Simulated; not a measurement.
# LaCr2Si2C: which magnetic order is lowest, part 2 of 2

Wanted: the moments of LaCr2Si2C and the energy of each order that was tried.

Plane-wave spin-polarised DFT; first run at PBEsol; each input names its own settings.

So far, largest site moment (μB): step 2 (run 1 (ferro ++)) 0.698; step 3 (order 2, typed as antiferro +−) 0.698; step 4 (order 3, typed as antiferro q=(1/2,1/2,1/2) +−+−) 0.322.

### 5. Order 4, typed as antiferro q=(0,1/2,0) +−+−

Level of this step: PBEsol; plane-wave spin-polarised DFT, collinear, default PAW files, self-consistent single point.

This order needs a doubled cell of 12 atoms.

This run holds the same structure in another cell (a 8.126 → 4.063 Å, b 5.746 → 8.126 Å, c 6.782 → 5.430 Å, α 64.9 → 90.0°, β 53.2 → 90.0°, γ 45.0 → 90.0°).

The input, input.yaml:

```yaml
crystal:
  lattice:
    - [4.063, 0.0, 0.0]
    - [0.0, 8.126, 0.0]
    - [0.0, 0.0, 5.43]
  atoms:
    - { symbol: La, position: [0.0, 0.0, 0.0] }
    - { symbol: La, position: [0.0, 0.5, 0.0] }
    - { symbol: Cr, position: [0.0, 0.25, 0.5], spin: 2.5 }
    - { symbol: Cr, position: [0.0, 0.75, 0.5], spin: -2.5 }
    - { symbol: Cr, position: [0.5, 0.0, 0.5], spin: 2.5 }
    - { symbol: Cr, position: [0.5, 0.5, 0.5], spin: -2.5 }
    - { symbol: Si, position: [0.5, 0.25, 0.77530299] }
    - { symbol: Si, position: [0.5, 0.75, 0.77530299] }
    - { symbol: Si, position: [0.5, 0.25, 0.22469701] }
    - { symbol: Si, position: [0.5, 0.75, 0.22469701] }
    - { symbol: C, position: [0.0, 0.0, 0.5] }
    - { symbol: C, position: [0.0, 0.5, 0.5] }
magnetization:
  spin_polarized: true
kpoints:
  mp_grid: { grid: [12, 6, 8] }
hamiltonian:
  xc: pbesol
scf:
  occupations: { method: fermi_dirac, width: 0.1 }
checkpoint:
  write: ground.run
  compress: false
  write_wavefunctions: false
  write_every: 100000
```

On the command line:

```
$ dft run input.yaml --threads 8 --pin off --max-ram 15360MiB --backend cpu --events-out ev --progress --plain --runs-dir out
```

Numbers of over 12 decimals in the logs are rounded to 6 here.

What it wrote:

```text
Engine: dft, aarch64-unknown-linux-gnu
Pseudopotentials: kind: paw
Pseudopotential: La, paw, valence charge 11, recommended cutoff 420 eV (normal), La.paw
Pseudopotential: Cr, paw, valence charge 14, recommended cutoff 420 eV (normal), Cr.paw
Pseudopotential: Si, paw, valence charge 4, recommended cutoff 420 eV (normal), Si.paw
Pseudopotential: C, paw, valence charge 4, recommended cutoff 420 eV (normal), C.paw
Functional definition: PBEsol
  exchange = pbesol_x
  correlation = pbesol_c
Crystal: 12 atoms, lattice volume = 179.277 Å³
[...]
SCF 1 converged in 21 iterations: F = -28704.268310 eV  dr2 = 8.12e-9
[...]
Starting moments: Σ|m| = 10 μB on 4 of 12 sites; this step starts from the density that it was given
[...]
the translation (0, 0.5, 0) carries every atom to within crystal.symmetry.tolerance of an atom of its element with the starting moment reversed, but both spin channels are solved: the run starts from a saved state that isn't shown to keep it, or this solve from the single point that its walk made first
[...]
spin=Collinear: Kerker preconditioning applied to the charge; magnetization (m = ρ↑ − ρ↓) channel mixes plain (no charge-response kernel on spin).
```

The job ended after 5 min (8 threads of Arm Neoverse V2, shared host; peak memory 6.1 GiB).

The run was cut off at the time limit after its SCF loop had closed; no result of it is taken.

### 6. Start 5: antiferro q=(0,0,1/2) +−+−

A self-consistent run from these starting moments shows which magnetic state they lead to.

This order needs a doubled cell of 12 atoms.

This run holds the same structure in another cell (a 8.126 → 4.063 Å, b 5.746 → 4.063 Å, c 6.782 → 10.860 Å, α 64.9 → 90.0°, β 53.2 → 90.0°, γ 45.0 → 90.0°).

input.yaml, the sections that differ from step 5:

```yaml
crystal:
  lattice:
    - [4.063, 0.0, 0.0]
    - [0.0, 4.063, 0.0]
    - [0.0, 0.0, 10.86]
  atoms:
    - { symbol: La, position: [0.0, 0.0, 0.0] }
    - { symbol: La, position: [0.0, 0.0, 0.5] }
    - { symbol: Cr, position: [0.0, 0.5, 0.25], spin: 2.5 }
    - { symbol: Cr, position: [0.0, 0.5, 0.75], spin: -2.5 }
    - { symbol: Cr, position: [0.5, 0.0, 0.25], spin: 2.5 }
    - { symbol: Cr, position: [0.5, 0.0, 0.75], spin: -2.5 }
    - { symbol: Si, position: [0.5, 0.5, 0.387651495] }
    - { symbol: Si, position: [0.5, 0.5, 0.887651495] }
    - { symbol: Si, position: [0.5, 0.5, 0.112348505] }
    - { symbol: Si, position: [0.5, 0.5, 0.612348505] }
    - { symbol: C, position: [0.0, 0.0, 0.25] }
    - { symbol: C, position: [0.0, 0.0, 0.75] }
kpoints:
  mp_grid: { grid: [12, 12, 4] }
# magnetization, hamiltonian, scf, checkpoint: as in step 5
```

What it wrote:

```text
[...]
Crystal: 12 atoms, lattice volume = 179.277 Å³
Basis set: ecut = 420 eV, 3549 PW (Γ)
Bands: 68, of which v1, the nominal top of the filled ones, is band 51 counted from 1 (50 counted from 0)
Symmetry: 16 space group operations
[...]
k-points: 84 of 576
[...]
Starting moments: Σ|m| = 10 μB on 4 of 12 sites
[...]
Free energy (F): -28704.311033 eV
[...]
Internal energy: -28704.008465 eV  (E = F + TS)
E sigma→0 (E₀):  -28704.159749 eV
Entropy (-TS):   -0.302568 eV (-25.214 meV/atom)
Fermi energy:    13.438015 eV
[...]
[key lines of the parts left out:]
SCF converged after 16 iterations
Magnetization: 0.0000 μB (51.0000 up, 51.0000 down)
```

It took 38 s on 8 threads; peak memory 2 GiB; 4.7 min of CPU time.

The run ends antiferromagnetic, with moments up to 0.777 μB, 0.674 meV an atom below the first run in free energy.

### 7. Start 6: antiferro q=(1/2,1/2,0) +−+−

This order needs a doubled cell of 12 atoms.

This run holds the same structure in another cell (a 4.063 → 8.126 Å, b 4.063 → 5.746 Å, c 10.860 → 5.430 Å, γ 90.0 → 45.0°).

input.yaml, the sections that differ from step 6:

```yaml
crystal:
  lattice:
    - [8.126, 0.0, 0.0]
    - [4.063, 4.063, 0.0]
    - [0.0, 0.0, 5.43]
  atoms:
    - { symbol: La, position: [0.0, 0.0, 0.0] }
    - { symbol: La, position: [0.5, 0.0, 0.0] }
    - { symbol: Cr, position: [0.75, 0.5, 0.5], spin: 2.5 }
    - { symbol: Cr, position: [0.25, 0.5, 0.5], spin: -2.5 }
    - { symbol: Cr, position: [0.25, 0.0, 0.5], spin: 2.5 }
    - { symbol: Cr, position: [0.75, 0.0, 0.5], spin: -2.5 }
    - { symbol: Si, position: [0.0, 0.5, 0.77530299] }
    - { symbol: Si, position: [0.5, 0.5, 0.77530299] }
    - { symbol: Si, position: [0.0, 0.5, 0.22469701] }
    - { symbol: Si, position: [0.5, 0.5, 0.22469701] }
    - { symbol: C, position: [0.0, 0.0, 0.5] }
    - { symbol: C, position: [0.5, 0.0, 0.5] }
kpoints:
  mp_grid: { grid: [6, 12, 8] }
# magnetization, hamiltonian, scf, checkpoint: as in step 6
```

What it wrote:

```text
Engine: dft, aarch64-unknown-linux-gnu
Pseudopotentials: kind: paw
Pseudopotential: La, paw, valence charge 11, recommended cutoff 420 eV (normal), La.paw
Pseudopotential: Cr, paw, valence charge 14, recommended cutoff 420 eV (normal), Cr.paw
Pseudopotential: Si, paw, valence charge 4, recommended cutoff 420 eV (normal), Si.paw
Pseudopotential: C, paw, valence charge 4, recommended cutoff 420 eV (normal), C.paw
Functional definition: PBEsol
  exchange = pbesol_x
  correlation = pbesol_c
Crystal: 12 atoms, lattice volume = 179.277 Å³
[...]
spin=Collinear: Kerker preconditioning applied to the charge; magnetization (m = ρ↑ − ρ↓) channel mixes plain (no charge-response kernel on spin).
[...]
this SCF's setup event announced max_iter 4: a cap that the engine derives, which gives way to 186 iterations because this look along open shells stands lower than the state that it set out from. From here on the SCF can send more iterations than it announced.
[...]
```

Run time: 5 min. Hardware: 8 threads; peak memory 7.8 GiB.

The run was cut off at the time limit after its SCF loop had closed; no result of it is taken.

### 8. Energies of the orders

Lowest of the starts tried; no proof of the ground state; «order kept» is no where a typed moment turned over or fell under 0.15 μB. Ranking, by row:

```csv
typed order,final state,order kept,energy over the lowest (meV an atom),energy (meV a magnetic atom),largest moment (μB),net moment (μB a cell),atoms
"antiferro q=(0,0,1/2) +-+-",antiferromagnetic,yes,0,0,0.777,0,12
antiferro +-,ferromagnetic,no,0.674,2.021,0.698,1.472,6
ferro ++,ferromagnetic,yes,0.674,2.021,0.698,1.472,6
"antiferro q=(1/2,1/2,1/2) +-+-",antiferromagnetic,yes,3.252,9.757,0.322,0,12
```

### 9. Summary of results

- lowest state found: antiferromagnetic (typed antiferro q=(0,0,1/2) +−+−)
- largest site moment in that state: 0.777 μB
- net moment a cell in that state: 0 μB
- next state: ferromagnetic, 2.02 meV a magnetic atom higher

What this shows: Of the runs that finished, the antiferromagnetic state from the start «antiferro q=(0,0,1/2) +−+−» lies lowest, with moments up to 0.777 μB, 2.0 meV a magnetic atom below the next, a ferromagnetic state. 1 of 4 starts lost or turned typed moments, so their energies belong to the state reached, not the one typed. Not in the ranking, since the run did not finish: «antiferro q=(0,1/2,0) +−+−» and «antiferro q=(1/2,1/2,0) +−+−».

Caveats: The k meshes of the cells are not all equivalent, which blurs small differences. Only free energies at a smearing of 0.1 eV are compared; with states at the Fermi level the differences shift at zero width. Only 3 distinct collinear end states were compared; further patterns, canted and longer-period orders are not in the ranking. The cell is a database entry; whether it is the phase that this substance takes at low temperature was not checked, so the results belong to this structure alone.

[Logs and program files are shortened in this print: banners, set-up blocks, solver, clock and traceback lines can be left out without a mark of their own.]

[Logs are printed without paths, hosts, clocks, repeated set-up lines and the standing remarks that a program may print on its own settings, such as how far it seeks lower states.]

[Hosts, paths, dates, database ids (printed as entryN), source tags and the programs' standing remarks are cut or masked in the printed files.]

[Where a cell is said to come from a database of computed structures, the database is the Materials Project.]
